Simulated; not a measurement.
# The self-interstitial P_i (4-fold void) in BP (F-43m) at charge +1

One charge state (+1) of a self-interstitial in BP (F-43m), run in a cell of 54 host atoms with 1 P put in.

Calculated with an electronic-structure code; plane-wave PAW DFT, r2SCAN; relaxation of all atoms of a defect supercell at fixed charge in a uniform background.

## (1) Starting point

The cell holds 55 atoms: 27 B and 28 P. Cell: a = 9.623 Å, b = 9.623 Å, c = 9.623 Å, α = 60.0°, β = 60.0°, γ = 60.0°. It derives from BP (space group F-43m). Nearest the centre at fractional (0.750, 0.083, 0.750): P55 at 0.00 Å, B41 at 1.96 Å, B37 at 1.96 Å, B5 at 1.96 Å, B47 at 1.96 Å, P36 at 2.27 Å, P52 at 2.27 Å, P22 at 2.27 Å. The cell carries charge +1.

The host's dielectric constants go in as inputs: 9.31 for the electrons alone, 9.42 with the ions, computed on the host (DFPT, PBEsol, on the r2SCAN cell), and a cell off the functional's own equilibrium shifts the ionic part.

The cell's shortest repeat is 9.6 Å.

The total moment is held at 2 μB.

## (2) Geometry, r2SCAN

Random displacements of about 0.05 Å break the site symmetry at the start, so that the relaxation can reach a distorted minimum if there is one. Forces are taken on a 2×2×2 shifted mesh. The cell holds 1 electron fewer than the neutral one, with a uniform background that keeps it neutral on the whole. The moment is locked at 2 μB to get this spin state; other moments, where tried, are runs of their own.

Contents of qp1_M2.relax/input.yaml:

```yaml
crystal:
  lattice:
    - [0.0, 6.8048027, 6.8048027]
    - [6.8048027, 0.0, 6.8048027]
    - [6.8048027, 6.8048027, 0.0]
  atoms:
    - { symbol: B, position: [0.0, 0.0, 0.0] }
    - { symbol: P, position: [0.25, 0.25, 0.25] }
    - { symbol: B, position: [0.0, 0.0, 0.33333333] }
    - { symbol: P, position: [0.25, 0.25, 0.58333333] }
    - { symbol: B, position: [0.0, 0.0, 0.66666667] }
    - { symbol: P, position: [0.25, 0.25, 0.91666667] }
    - { symbol: B, position: [0.0, 0.33333333, 0.0] }
    - { symbol: P, position: [0.25, 0.58333333, 0.25] }
    - { symbol: B, position: [0.0, 0.33333333, 0.33333333] }
    - { symbol: P, position: [0.25, 0.58333333, 0.58333333] }
    - { symbol: B, position: [0.0, 0.33333333, 0.66666667] }
    - { symbol: P, position: [0.25, 0.58333333, 0.91666667] }
    - { symbol: B, position: [0.0, 0.66666667, 0.0] }
    - { symbol: P, position: [0.25, 0.91666667, 0.25] }
    - { symbol: B, position: [0.0, 0.66666667, 0.33333333] }
    - { symbol: P, position: [0.25, 0.91666667, 0.58333333] }
    - { symbol: B, position: [0.0, 0.66666667, 0.66666667] }
    - { symbol: P, position: [0.25, 0.91666667, 0.91666667] }
    - { symbol: B, position: [0.33333333, 0.0, 0.0] }
    - { symbol: P, position: [0.58333333, 0.25, 0.25] }
    - { symbol: B, position: [0.33333333, 0.0, 0.33333333] }
    - { symbol: P, position: [0.58333333, 0.25, 0.58333333] }
    - { symbol: B, position: [0.33333333, 0.0, 0.66666667] }
    - { symbol: P, position: [0.58333333, 0.25, 0.91666667] }
    - { symbol: B, position: [0.33333333, 0.33333333, 0.0] }
    - { symbol: P, position: [0.58333333, 0.58333333, 0.25] }
    - { symbol: B, position: [0.33333333, 0.33333333, 0.33333333] }
    - { symbol: P, position: [0.58333333, 0.58333333, 0.58333333] }
    - { symbol: B, position: [0.33333333, 0.33333333, 0.66666667] }
    - { symbol: P, position: [0.58333333, 0.58333333, 0.91666667] }
    - { symbol: B, position: [0.33333333, 0.66666667, 0.0] }
    - { symbol: P, position: [0.58333333, 0.91666667, 0.25] }
    - { symbol: B, position: [0.33333333, 0.66666667, 0.33333333] }
    - { symbol: P, position: [0.58333333, 0.91666667, 0.58333333] }
    - { symbol: B, position: [0.33333333, 0.66666667, 0.66666667] }
    - { symbol: P, position: [0.58333333, 0.91666667, 0.91666667] }
    - { symbol: B, position: [0.66666667, 0.0, 0.0] }
    - { symbol: P, position: [0.91666667, 0.25, 0.25] }
    - { symbol: B, position: [0.66666667, 0.0, 0.33333333] }
    - { symbol: P, position: [0.91666667, 0.25, 0.58333333] }
    - { symbol: B, position: [0.66666667, 0.0, 0.66666667] }
    - { symbol: P, position: [0.91666667, 0.25, 0.91666667] }
    - { symbol: B, position: [0.66666667, 0.33333333, 0.0] }
    - { symbol: P, position: [0.91666667, 0.58333333, 0.25] }
    - { symbol: B, position: [0.66666667, 0.33333333, 0.33333333] }
    - { symbol: P, position: [0.91666667, 0.58333333, 0.58333333] }
    - { symbol: B, position: [0.66666667, 0.33333333, 0.66666667] }
    - { symbol: P, position: [0.91666667, 0.58333333, 0.91666667] }
    - { symbol: B, position: [0.66666667, 0.66666667, 0.0] }
    - { symbol: P, position: [0.91666667, 0.91666667, 0.25] }
    - { symbol: B, position: [0.66666667, 0.66666667, 0.33333333] }
    - { symbol: P, position: [0.91666667, 0.91666667, 0.58333333] }
    - { symbol: B, position: [0.66666667, 0.66666667, 0.66666667] }
    - { symbol: P, position: [0.91666667, 0.91666667, 0.91666667] }
    - { symbol: P, position: [0.75, 0.083333, 0.75] }
  host:
    repeats: [3, 3, 3]
    atoms:
      - { symbol: B, position: [0.0, 0.0, 0.0] }
      - { symbol: P, position: [0.75, 0.75, 0.75] }
total_charge: 1
basis:
  ecutwfc: 500
  xc_grid: 2
hamiltonian:
  xc: r2scan
kpoints:
  mp_grid: { grid: [2, 2, 2], shift: [0.5, 0.5, 0.5] }
magnetization:
  spin_polarized: true
  initial_magnetization: 2
  spin_locking: { lock_magnetization: hard }
scf:
  occupations: { method: fixed }
  max_iter: 80
output:
  forces: true
  charged_corrections:
    epsilon: 9.31
    static_epsilon: 9.42
    defect_position: [0.75, 0.083333, 0.75]
relax:
  f_tol: 0.02
  max_steps: 80
  random_displacement: { amplitude: 0.05, seed: 5224 }
checkpoint:
  write: "../qp1_M2.relax.run"
  compress: false
  write_wavefunctions: true
  write_every: 100000
```

Command:

```bash
> dft run input.yaml --threads 4 --pin off --max-ram 7536MiB --backend cpu --events-out ev --progress --plain --runs-dir out
```

Numbers of over 12 decimals in the logs are rounded to 6 here.

The log of the run:

```text
[... repeated set-up lines and file paths are left out, and long positions are rounded to six places ...]
Warning: This run holds its total moment fixed (magnetization.spin_locking.lock_magnetization: hard) and mixes its density by anderson or broyden (scf.mixing.algorithm, typed or taken by auto). [...]
Engine: dft, aarch64-unknown-linux-gnu
Pseudopotentials: kind: paw
Pseudopotential: B, paw, valence charge 3, recommended cutoff 500 eV (meta_gga), B.paw
Pseudopotential: P, paw, valence charge 5, recommended cutoff 500 eV (meta_gga), P.paw
Functional definition: r2SCAN
  parameter k0 = 0.174
  parameter k1 = 0.065
  parameter a1 = 4.9479
  exchange = r2scan_x(k0 = k0, k1 = k1, a1 = a1)
  correlation = r2scan_c
Crystal: 55 atoms, lattice volume = 630.197 Å³
Basis set: ecut = 500 eV, 16049 PW (Γ), exchange–correlation on 144×144×144 points (8 copies of the dense FFT grid, shifted against one another)
Bands: 166, of which v1, the nominal top of the filled ones, is band 110 counted from 1 (109 counted from 0)
Symmetry: 1 space group operations
k-points: 4 of 8 (time reversal used)
Non-local potential: B, projectors of the file, l = 0: 2, l = 1: 2, l = 2: 1
Non-local potential: P, projectors of the file, l = 0: 2, l = 1: 2, l = 2: 2
PAW form: soft (Blöchl's): semilocal exchange-correlation on the pseudo side does not see the compensation charge
PAW frozen core: B, regenerated for the run's functional (the file was generated under x = pbe(κ = 0.804, μ = 0.219515), c = pbe(β = 0.066725))
PAW frozen core: P, regenerated for the run's functional (the file was generated under x = pbe(κ = 0.804, μ = 0.219515), c = pbe(β = 0.066725))
PAW one-centre angular grid: B, 302 points (default); XC on 160 Gauss nodes
PAW one-centre angular grid: P, 302 points (default); XC on 160 Gauss nodes
Initial density: superposition of atomic densities (chi_scale 0.1, normalization cell)
Starting moments: Σ|m| = 2 μB on 55 of 55 sites
Initial wavefunctions: pseudopotential atomic-orbital guess
Functional: x = r2scan, c = r2scan; τ floored in thin density (d = 2e-4 eV/Å³)
SCF iter   1: F=—  HF=-25517.340731 eV  |F-HF|=—  |Δ(HF+E_count)|=         —  Δρ=4.30e-2 (↑4.22e-2 ↓4.30e-2)  dr2=4.84e1  dr2_τ=1.38e0  dr2_m=3.55e-2  M=2.000 μB ∫|m|=2.000 μB  β_m=1.20  ethr=3.10e-3  ⟨swp⟩=5.8  Hψ=4708  notcnv=0  defer=420
preconditioner: auto → Resta (q_TF=auto, 2.289 Å⁻¹)  ε∞=4.5  [insulator: Δε(μ)=0.024 eV  Ē_g=11.691 eV  n_scr=136 (ndim 8)  ℏωp=21.9 eV  f_vac=0.000  ε∞_Penn≈4.5]
spin=Collinear: Resta preconditioning applied to the charge; magnetization (m = ρ↑ − ρ↓) channel mixes plain (no charge-response kernel on spin).
[...]
Absolute magnetization: 2.1456 μB (∫|ρ↑−ρ↓|, with the PAW one-centre terms)
Spin contamination: 0.0144 ħ² per cell (⟨S²⟩ above its minimum at these occupations)
Per-site moments (μB) at R_I (Å): [(0.00355944, 0.807715), (0.011038, 0.782832), (0.0010463, 0.808661), [... 52 left out ...]
Free energy (F): -25511.075834 eV
Harris-Foulkes:  -25511.075832 eV  (|F-HF|=2.49e-6)
Internal energy: -25511.075834 eV  (E = F + TS)
E sigma→0 (E₀):  -25511.075834 eV
Fermi energy:    9.900173 (↑ 9.972674, ↓ 9.259812) eV
--- Per-component energies (eV) ---
  E_band       = 578.296604
  E_kinetic    = 3367.400137
  E_local      = -1826.891012  (includes V_loc(G=0)·N_el)
  E_nonlocal   = 1228.083650
  E_hartree    = 476.893951
  E_xc         = -2517.891155
  E_vxc        = -2985.618887  (∫ρ·V_xc dr)
  E_paw        = -18283.949297  (= ΣΔE_a)
  E_vpaw       = -295.039745  (= ΣTr[D̂ρ^β])
  E_aug_tail   = -0.000027  (compensation charges beyond the density's cutoff)
  E_vtau       = 136.575830  (kinetic-family band-sum trace: ∫τ·v_τ [+ j·A + Jᵃ·Aᵃ] dr)
  E_ewald      = -7951.680565
  E_core_change = -3.041516  (= ΣΔE_core)
  E_smearing   = -0.000000  (= −TS)
  E_closure    = -0.000000  (closes the sum)
  E_deformation_potential = 16.644493  (in the stress; not in F)
  Σ components = -25511.075834   (vs F -25511.075834, Δ=0.00e0)
--- Forces (eV/Å), atoms counted from 1 ---
  atom   1  B      0.00644446    -0.02527383    -0.00972123
  atom   2  P     -0.00880081    -0.04644423    -0.04072637
  [... 2 atoms left out ...]
  atom   5  B     -0.11633788     0.02371692     0.09233006
  [... 16 atoms left out ...]
  atom  22  P     -0.03451673     0.08979725     0.04758480
  [... 13 atoms left out ...]
  atom  36  P     -0.02886859     0.21510516    -0.00744068
  atom  37  B     -0.40991905    -0.27375093     0.04994408
  [... 2 atoms left out ...]
  atom  40  P     -0.00434174     0.10787092    -0.14322549
  atom  41  B      0.05637393    -0.07892494    -0.01019967
  [... 5 atoms left out ...]
  atom  47  B     -0.09607869     0.02304711    -0.40675312
  [... 4 atoms left out ...]
  atom  52  P     -0.02341894     0.02182078    -0.00236296
  [... 1 atom left out ...]
  atom  54  P     -0.00028152    -0.03130891    -0.07822770
  atom  55  P      0.33367312     0.03089798     0.32121646
  max |Σ_I F_I| component: 2.50e-3 eV/Å
--- Charged-cell corrections in eV (Makov–Payne, q = +1.000 e, ε = 9.420) ---
  F (periodic)     = -25511.075834  (uncorrected; the corrections below are reported, never added to it)
  E_corr1          = +0.257485  (monopole, q²α_M/2εL)
  F Makov-Payne    = -25510.818349  (F + E_corr1; no measured alignment; for a localised charge, not one spread in a band: unchecked)
  no potential alignment in this run, which stands beside a crystal: run the host's input off dft write-host-input, and read the two finished runs by dft place-levels (neither reads a slab, a wire or a sheet, whose cell leaves a vacuum)
--- Band table (eV; the first three rows and the last of 8) ---
  k-point 0 ↑: bands = ["-7.2551", "-6.1697", "-5.6019", "-5.2759", [... 158 left out ...] "16.5233", "16.6961", "16.8458", "16.9340"]
  k-point 1 ↑: bands = ["-7.1202", "-6.2888", "-5.9090", "-5.4814", [... 158 left out ...] "16.0441", "16.1070", "16.1387", "16.2374"]
  [... further k-points left out ...]
End of that report.
Error: SIGTERM received: cancelled by the caller after 1 completed SCF iterations
[key lines of the parts left out:]
Magnetization: 2.0000 μB (111.0000 up, 109.0000 down)
```

Elapsed: 13 min, on 4 threads of Arm Neoverse V1, shared host; peak memory 2.9 GiB.

The run was cut off at its time limit.

The program's message: “Error: SIGTERM received: cancelled by the caller after 1 completed SCF iterations”

[Logs are printed without paths, hosts, clocks, repeated set-up lines and the standing remarks that a program may print on its own settings, such as how far it seeks lower states.]

[Hosts, paths, dates, database ids (printed as entryN), source tags and the programs' standing remarks are cut or masked in the printed files.]

[A defect's name tells the site on which it was built; relaxed atoms can leave that site.]

[For some hosts the program warned that the k-mesh of the response run may be too coarse for force constants and the static dielectric constant; such warnings are not shown here.]
